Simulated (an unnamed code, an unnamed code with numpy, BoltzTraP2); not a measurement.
# Carriers in HBr, part 2 of 3

How do electrons and holes move in HBr? Find the band edges, their curvature and the transport coefficients against doping.

unnamed code; DFT LDA, scalar-relativistic, plane waves, PAW.

So far, gap on the ground-state mesh (eV): step 2 (a first look on a coarse mesh) 4.35; step 4 (relaxing the structure) 4.32; step 5 (tight relaxation) 4.32; step 6 (band mesh and path) 4.32; step 7 (effective masses) 4.32.

### 8. Boltzmann transport at constant relaxation time (continued)

Rigid bands, constant relaxation time; rows that the mesh does not resolve are left out. Transport, by row, the first 40 of 48 rows:

```
T (K)  doping (cm^-3, + holes)  mu - E_VBM (eV)  S x (uV/K)  S y (uV/K)  S z (uV/K)  sigma/tau x (1/(Ω m s))  sigma/tau y (1/(Ω m s))  sigma/tau z (1/(Ω m s))  kappa_e/tau x (W/(m K s))  kappa_e/tau y (W/(m K s))  kappa_e/tau z (W/(m K s))  S² sigma/tau x (W/(m K² s))  S² sigma/tau y (W/(m K² s))  S² sigma/tau z (W/(m K² s))  R_H, B along z (cm³/C)  Lorenz number (1e-8 V²/K²)  conductivity mass (m_e)  minority/majority carriers  mean S with tau ~ 1/DOS (uV/K)
  300                 -1.00e21            4.584       -52.6         -49       -52.7                  1.36e19                  5.68e19                  5.48e19                    9.46e13                    4.07e14                    3.95e14                      3.75e10                      1.36e11                      1.52e11                -0.00686                        2.39                    0.675                    6.10e-79                           -27.8
  300                 -3.00e20            4.453      -110.8         -89       -95.9                  3.39e18                  1.73e19                  1.54e19                    2.34e13                    1.22e14                    1.09e14                      4.16e10                      1.37e11                      1.42e11                 -0.0231                        2.35                    0.701                    3.30e-76                           -51.7
  300                 -1.00e20            4.382      -174.9      -136.8      -146.5                  9.01e17                  6.05e18                  4.99e18                    6.85e12                    4.19e13                    3.59e13                      2.76e10                      1.13e11                      1.07e11                 -0.0656                        2.36                    0.708                    1.50e-74                           -84.4
  300                 -3.00e19            4.331      -255.6      -213.4      -223.1                  2.40e17                  1.91e18                  1.51e18                    1.89e12                    1.23e13                    1.04e13                      1.57e10                      8.71e10                      7.53e10                  -0.212                        2.24                    0.692                    3.70e-73                          -157.7
  300                 -1.00e19            4.296        -342      -299.1      -308.7                  7.69e16                  6.52e17                  5.08e17                    6.07e11                    4.04e12                    3.38e12                       8.99e9                      5.83e10                      4.84e10                  -0.632                        2.16                    0.683                    4.30e-72                          -242.1
  300                 -3.00e18            4.262      -442.7      -399.7      -409.1                  2.28e16                  1.97e17                  1.53e17                    1.80e11                    1.20e12                    1.01e12                       4.46e9                      3.15e10                      2.56e10                    -2.1                        2.13                     0.68                    5.20e-71                          -341.9
  300                 -1.00e18            4.233      -536.4      -493.4      -502.8                  7.55e15                  6.60e16                  5.11e16                    5.96e10                    4.00e11                    3.34e11                       2.17e9                      1.61e10                      1.29e10                    -6.3                        2.13                    0.679                    4.80e-70                          -435.4
  300                 -1.00e17            4.173      -734.4      -691.4      -700.8                  7.54e14                  6.60e15                  5.11e15                     5.95e9                    4.00e10                    3.34e10                       4.07e8                       3.16e9                       2.51e9                     -63                        2.12                    0.678                    4.90e-68                          -633.2
  300                  1.00e17           0.1666       754.8       783.5         780                  5.59e15                  7.87e14                  7.71e14                    2.78e10                     4.86e9                     4.78e9                       3.18e9                       4.83e8                       4.69e8                      56                        1.75                     1.18                    4.90e-68                           706.8
  300                  1.00e18           0.1069       556.5       585.2       581.8                  5.58e16                  7.87e15                  7.71e15                    2.78e11                    4.86e10                    4.78e10                      1.73e10                       2.70e9                       2.61e9                     5.6                        1.75                     1.18                    4.90e-70                           508.6
  300                  3.00e18           0.0783       462.1       490.8       487.4                  1.67e17                  2.36e16                  2.31e16                    8.36e11                    1.46e11                    1.44e11                      3.57e10                       5.69e9                       5.49e9                    1.86                        1.75                     1.19                    5.40e-71                           414.3
  300                  1.00e19           0.0462       359.4         388       384.8                  5.54e17                  7.88e16                  7.70e16                    2.79e12                    4.89e11                    4.81e11                      7.15e10                      1.19e10                      1.14e10                   0.558                        1.76                     1.19                    4.60e-72                           311.9
  300                  3.00e19           0.0151       267.7       296.1       293.4                  1.63e18                  2.37e17                  2.31e17                    8.37e12                    1.49e12                    1.46e12                      1.17e11                      2.08e10                      1.99e10                   0.185                         1.8                     1.21                    4.60e-73                           221.2
  300                  1.00e20          -0.0251       173.7       201.7       200.3                  5.14e18                  7.96e17                  7.69e17                    2.79e13                    5.14e12                    4.99e12                      1.55e11                      3.24e10                      3.08e10                  0.0545                        1.89                     1.26                    2.90e-74                           130.2
  300                  3.00e20          -0.0768         102       129.2       128.8                  1.36e19                  2.43e18                  2.33e18                    8.13e13                    1.65e13                    1.57e13                      1.41e11                      4.05e10                      3.87e10                  0.0172                        2.06                     1.38                    1.30e-75                            65.6
  300                  1.00e21          -0.1711        49.9        74.8        73.9                  3.44e19                  8.42e18                  7.94e18                    2.31e14                    6.03e13                    5.86e13                      8.56e10                      4.71e10                      4.34e10                 0.00447                         2.3                     1.67                    1.00e-77                            24.5
  600                 -1.00e21            4.572       -96.3         -97      -102.2                  1.32e19                  5.66e19                  5.52e19                    1.62e14                    8.13e14                    7.90e14                      1.23e11                      5.33e11                      5.77e11                -0.00677                        2.35                    0.676                    7.80e-40                           -53.9
  600                 -3.00e20             4.43      -179.3      -159.1      -168.3                  3.59e18                  1.73e19                  1.58e19                    4.47e13                    2.37e14                    2.20e14                      1.15e11                      4.38e11                      4.48e11                 -0.0228                        2.27                    0.691                    4.00e-38                            -103
  600                 -1.00e20            4.344      -265.1      -231.7      -243.5                  1.08e18                  5.89e18                  5.17e18                    1.42e13                    7.97e13                    7.23e13                      7.61e10                      3.16e11                      3.07e11                 -0.0674                        2.28                    0.696                    6.50e-37                          -165.2
  600                 -3.00e19            4.269      -364.2      -324.8      -337.6                  3.08e17                  1.80e18                  1.54e18                    4.16e12                    2.40e13                    2.16e13                      4.09e10                      1.89e11                      1.76e11                  -0.222                        2.28                    0.695                    9.10e-36                          -254.3
  600                 -1.00e19            4.209      -457.3        -416      -429.1                  1.01e17                  6.02e17                  5.14e17                    1.38e12                    8.02e12                    7.21e12                      2.11e10                      1.04e11                      9.47e10                  -0.663                        2.27                    0.694                    8.80e-35                          -344.4
  600                 -3.00e18            4.145      -560.5      -518.5      -531.7                  3.01e16                  1.81e17                  1.54e17                    4.13e11                    2.41e12                    2.16e12                       9.46e9                      4.87e10                      4.36e10                   -2.21                        2.27                    0.694                    1.00e-33                          -446.6
  600                 -1.00e18            4.088        -655      -612.8        -626                  1.00e16                  6.04e16                  5.14e16                    1.37e11                    8.03e11                    7.21e11                       4.30e9                      2.27e10                      2.02e10                   -6.61                        2.27                    0.694                    9.10e-33                          -540.8
  600                 -1.00e17            3.969      -853.4        -811      -824.3                  1.00e15                  6.04e15                  5.14e15                    1.37e10                    8.03e10                    7.21e10                       7.29e8                       3.97e9                       3.49e9                   -66.1                        2.27                    0.694                    9.10e-31                            -739
  600                  1.00e17           0.3924       847.9         897         897                  4.33e15                  8.21e14                  7.91e14                    4.14e10                    1.23e10                    1.22e10                       3.11e9                       6.60e8                       6.37e8                    50.3                        1.85                     1.42                    9.10e-31                             798
  600                  1.00e18           0.2733       649.6       698.7       698.7                  4.33e16                  8.21e15                  7.91e15                    4.14e11                    1.23e11                    1.22e11                      1.83e10                       4.01e9                       3.86e9                    5.03                        1.85                     1.42                    9.10e-33                           599.7
  600                  3.00e18           0.2163         555       604.1       604.1                  1.30e17                  2.46e16                  2.37e16                    1.24e12                    3.69e11                    3.66e11                      4.00e10                       8.99e9                       8.67e9                    1.68                        1.85                     1.42                    1.00e-33                           505.1
  600                  1.00e19           0.1535       451.7       500.8       500.9                  4.31e17                  8.21e16                  7.92e16                    4.14e12                    1.23e12                    1.22e12                      8.80e10                      2.06e10                      1.99e10                   0.502                        1.85                     1.43                    9.00e-35                           401.9
  600                  3.00e19            0.095       358.1       407.3       407.5                  1.28e18                  2.47e17                  2.38e17                    1.24e13                    3.72e12                    3.69e12                      1.64e11                      4.09e10                      3.95e10                   0.167                        1.87                     1.44                    9.60e-36                           308.6
  600                  1.00e20           0.0271       258.2       307.6       308.2                  4.14e18                  8.26e17                  7.95e17                    4.10e13                    1.26e13                    1.25e13                      2.76e11                      7.82e10                      7.55e10                  0.0493                        1.91                     1.47                    7.80e-37                           209.6
  600                  3.00e20          -0.0449       173.5       223.9       225.1                  1.15e19                  2.51e18                  2.41e18                    1.20e14                    3.96e13                    3.92e13                      3.46e11                      1.26e11                      1.22e11                  0.0158                        2.02                     1.55                    6.40e-38                           127.3
  600                  1.00e21          -0.1522        97.4         152       155.7                  3.11e19                  8.64e18                  8.32e18                    3.65e14                    1.49e14                    1.48e14                      2.95e11                      2.00e11                      2.01e11                 0.00423                         2.3                     1.76                    2.40e-39                            56.1
  900                 -1.00e21             4.55      -126.1      -142.8      -149.3                  1.25e19                  5.66e19                  5.57e19                    1.87e14                    1.26e15                    1.26e15                      1.98e11                      1.15e12                      1.24e12                -0.00667                        2.41                    0.678                    1.40e-26                           -78.8
  900                 -3.00e20            4.393      -220.7      -216.2      -226.1                  3.64e18                  1.72e19                  1.62e19                    5.69e13                    3.68e14                    3.55e14                      1.77e11                      8.04e11                      8.27e11                 -0.0225                        2.34                    0.685                    3.50e-25                          -145.8
  900                 -1.00e20            4.285      -312.1      -298.2      -309.8                  1.16e18                  5.79e18                  5.33e18                    1.88e13                    1.22e14                    1.16e14                      1.13e11                      5.15e11                      5.11e11                 -0.0673                        2.33                    0.688                    4.20e-24                          -222.2
  900                 -3.00e19            4.184      -414.5      -396.5      -408.9                  3.42e17                  1.75e18                  1.59e18                    5.60e12                    3.68e13                    3.47e13                      5.88e10                      2.75e11                      2.66e11                  -0.224                        2.33                    0.689                    5.20e-23                          -318.1
  900                 -1.00e19            4.096      -508.8      -489.5      -502.2                  1.13e17                  5.84e17                  5.30e17                    1.86e12                    1.23e13                    1.16e13                      2.94e10                      1.40e11                      1.34e11                   -0.67                        2.33                    0.689                    4.80e-22                          -410.4
  900                 -3.00e18            4.002      -612.4      -592.6      -605.4                  3.39e16                  1.75e17                  1.59e17                    5.59e11                    3.68e12                    3.47e12                      1.27e10                      6.16e10                      5.82e10                   -2.23                        2.33                    0.689                    5.40e-21                          -513.3
  900                 -1.00e18            3.916        -707      -687.1      -699.9                  1.13e16                  5.84e16                  5.29e16                    1.86e11                    1.23e12                    1.16e12                       5.65e9                      2.76e10                      2.59e10                    -6.7                        2.33                    0.689                    4.90e-20                          -607.7
  900                 -1.00e17            3.737      -905.4      -885.5      -898.3                  1.13e15                  5.84e15                  5.29e15                    1.86e10                    1.23e11                    1.16e11                       9.26e8                       4.58e9                       4.27e9                     -67                        2.33                    0.689                    4.90e-18                            -806
```

Mean of the diagonal. Table of Seebeck coefficient by p-type doping:

```
p-type doping (cm^-3)  300 K (μV/K)  600 K (μV/K)  900 K (μV/K)
               1.0e17           773           881           963
               1.0e18           574           682           765
               3.0e18           480           588           670
               1.0e19           377           484           567
               3.0e19           286           391           473
               1.0e20           192           291           372
               3.0e20           120           208           284
               1.0e21          66.2           135           202
```

The density of states has structure finer than the step of the table below, so its rows give means over 0.2 eV, whole bins alone (the curve runs from -1.5 to 5.78 eV). Peaks (eV: height): -1.06: 6.56, -0.58: 7.72, 5.10: 2.91.

Table of density of states by energy, zero at the valence-band maximum; means over each step:

```
energy (eV)  density of states (states/eV/cell)
       -1.4                                3.64
       -1.2                                4.45
       -1.0                                5.58
       -0.8                                4.54
       -0.6                                6.72
       -0.4                                3.11
       -0.2                               0.832
        0.0                               0.147
        0.2                                   0
        0.4                                   0
        0.6                                   0
        0.8                                   0
        1.0                                   0
        1.2                                   0
        1.4                                   0
        1.6                                   0
        1.8                                   0
        2.0                                   0
        2.2                                   0
        2.4                                   0
        2.6                                   0
        2.8                                   0
        3.0                                   0
        3.2                                   0
        3.4                                   0
        3.6                                   0
        3.8                                   0
        4.0                                   0
        4.2                              2.0e-4
        4.4                               0.181
        4.6                               0.542
        4.8                                1.04
        5.0                                2.19
        5.2                                2.37
        5.4                                1.68
        5.6                                1.47
```

Settings: bands on 14×14×12 points, 2369 star functions (5 a point), sums on 77×77×60; no shift of the gap.

The thermal density-of-states mass of electrons, 0.98 mₑ, agrees with 0.89 mₑ from the curvature and the valley count.

(Continued in part 3 of 3.)

Source: calculation with the unnamed code with numpy.

Measured cost of this study's runs, whether or not they are used above (unnamed code, LDA, HBr, 4 atoms, cutoff 420 eV), all on 2 threads of Intel Xeon 6975P-C (Granite Rapids), shared host:

| run | k-mesh | dense mesh | runs | wall time |
| --- | --- | --- | --- | --- |
| SCF | 4×4×4 | – | 1 | 0.99 s |
| cell relaxation | 6×6×4 | – | 1 | 11 s |
| cell relaxation | 6×6×6 | – | 2 | 8.7 to 11 s each |
| SCF, dense-mesh levels and bands, from a saved state | 6×6×6 | 14×14×12 | 1 | 14 s |
| SCF and states at listed k-points, from a saved state | 6×6×6 | – | 1 | 8.4 s |

[Launcher and loader lines and one remark on files are left out of these logs.]

[Logs are printed without paths, hosts, clocks, repeated set-up lines and the standing remarks that a program may print on its own settings, such as how far it seeks lower states.]

[Hosts, paths, dates, database ids (printed as entryN), source tags and the programs' standing remarks are cut or masked in the printed files.]
